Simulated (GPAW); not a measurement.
The Ru L₃ edge of atom 1 in NbRu (Pm-3m), with 8 Nb at 2.76 Å and 6 Ru at 3.18 Å (cube and octahedron, as in bcc, site symmetry m-3m), was computed in 2 ways: excited-electron core hole (neutral cell) and no core hole. Program and functional: GPAW, LDA, Gaussian full width 2 eV up to 4 eV, rising linearly to 3.5 eV at 25 eV; cells of 2 and 18 atoms (the run without a hole in the smaller).

Each run is counted from its own lowest empty level or Fermi level and scaled to a mean of 1 over its first 20 eV.

| E (eV) | run 1 | run 2 |
| --- | --- | --- |
| -2.0 | 0.08 | 0.05 |
| -1.4 | 0.38 | 0.26 |
| -0.8 | 1.21 | 0.85 |
| -0.2 | 2.53 | 1.81 |
| 0.4 | 3.58 | 2.63 |
| 1.0 | 3.61 | 2.78 |
| 1.6 | 2.89 | 2.42 |
| 2.2 | 2.16 | 2.02 |
| 2.8 | 1.71 | 1.71 |
| 3.4 | 1.34 | 1.32 |
| 4.0 | 0.96 | 0.92 |
| 4.6 | 0.68 | 0.67 |
| 5.2 | 0.55 | 0.56 |
| 5.8 | 0.49 | 0.52 |
| 6.4 | 0.45 | 0.48 |
| 7.0 | 0.41 | 0.45 |
| 7.6 | 0.37 | 0.41 |
| 8.2 | 0.36 | 0.42 |
| 8.8 | 0.41 | 0.49 |
| 9.4 | 0.52 | 0.63 |
| 10.0 | 0.65 | 0.77 |
| 10.6 | 0.74 | 0.87 |
| 11.2 | 0.79 | 0.92 |
| 11.8 | 0.81 | 0.95 |
| 12.4 | 0.83 | 0.99 |
| 13.0 | 0.86 | 1.02 |
| 13.6 | 0.88 | 1.04 |
| 14.2 | 0.89 | 1.04 |
| 14.8 | 0.88 | 1.01 |
| 15.4 | 0.81 | 0.93 |
| 16.0 | 0.72 | 0.82 |
| 16.6 | 0.63 | 0.72 |
| 17.2 | 0.59 | 0.67 |
| 17.8 | 0.60 | 0.69 |
| 18.4 | 0.63 | 0.72 |
| 19.0 | 0.64 | 0.74 |
| 19.6 | 0.61 | 0.71 |
| 20.2 | 0.57 | 0.66 |
| 20.8 | 0.52 | 0.61 |
| 21.4 | 0.51 | 0.61 |
| 22.0 | 0.54 | 0.64 |
| 22.6 | 0.59 | 0.71 |
| 23.2 | 0.64 | 0.77 |
| 23.8 | 0.68 | 0.80 |
| 24.4 | 0.68 | 0.81 |
| 25.0 | 0.66 | 0.78 |
| 25.6 | 0.63 | 0.75 |
| 26.2 | 0.61 | 0.72 |
| 26.8 | 0.60 | 0.71 |
| 27.4 | 0.60 | 0.71 |
| 28.0 | 0.60 | 0.70 |
| 28.6 | 0.58 | 0.69 |
| 29.2 | 0.56 | 0.67 |
| 29.8 | 0.55 | 0.65 |
| 30.4 | 0.55 | 0.66 |
| 31.0 | 0.58 | 0.68 |
| 31.6 | 0.61 | 0.72 |

**Question.** Which run is which?

Run 1: no core hole (area from −2 to 6 eV 13.2, main maxima 0.8 eV (3.72), 14.2 eV (0.89) and 24.2 eV (0.68)). Run 2: excited-electron core hole (neutral cell) (area from −2 to 6 eV 11.0, main maxima 0.8 eV (2.81), 14.0 eV (1.04), 19.0 eV (0.74) and 24.2 eV (0.81)). With each curve scaled to its own mean, the area from −2 to 6 eV with the hole is 11.0 against 13.2, and the centre of weight from −1 to 20 eV moves by +1.0 eV (first and strongest maxima below 20 eV: 0.8 eV (3.72) and 14.2 eV (0.89) without the hole, 0.8 eV (2.81), 14.0 eV (1.04) and 19.0 eV (0.74) with it): the near-edge weight falls against the higher-lying part.

Measured cost of the runs behind these results (GPAW, LDA, NbRu, cutoff 430 eV), all on 4 MPI ranks of Arm Neoverse V2, shared host:

| run | atoms | k-mesh | spectrum's k-mesh | empty bands | core hole | wall time |
| --- | --- | --- | --- | --- | --- | --- |
| SCF | 2 | 8×8×8 | – | – | – | 5.4 s |
| core-level spectrum | 2 | 11×11×11 | 8×8×8 | 33 | – | 12 s |
| core-level spectrum | 18 | 4×4×4 | 4×4×4 | 265 | XCH | 23 min |

[Hosts, paths, dates, database ids (printed as entryN), source tags and the programs' standing remarks are cut or masked in the printed files.]

[Lists of maxima count a maximum above −3 eV only where it reaches 4 % of the highest in the window and stands out from its surroundings by 2 % of it (1.5 % where it reaches 55 %); shoulders and weaker maxima are passed over, and of the rest the first, up to two pre-edge ones and the few strongest are named.]
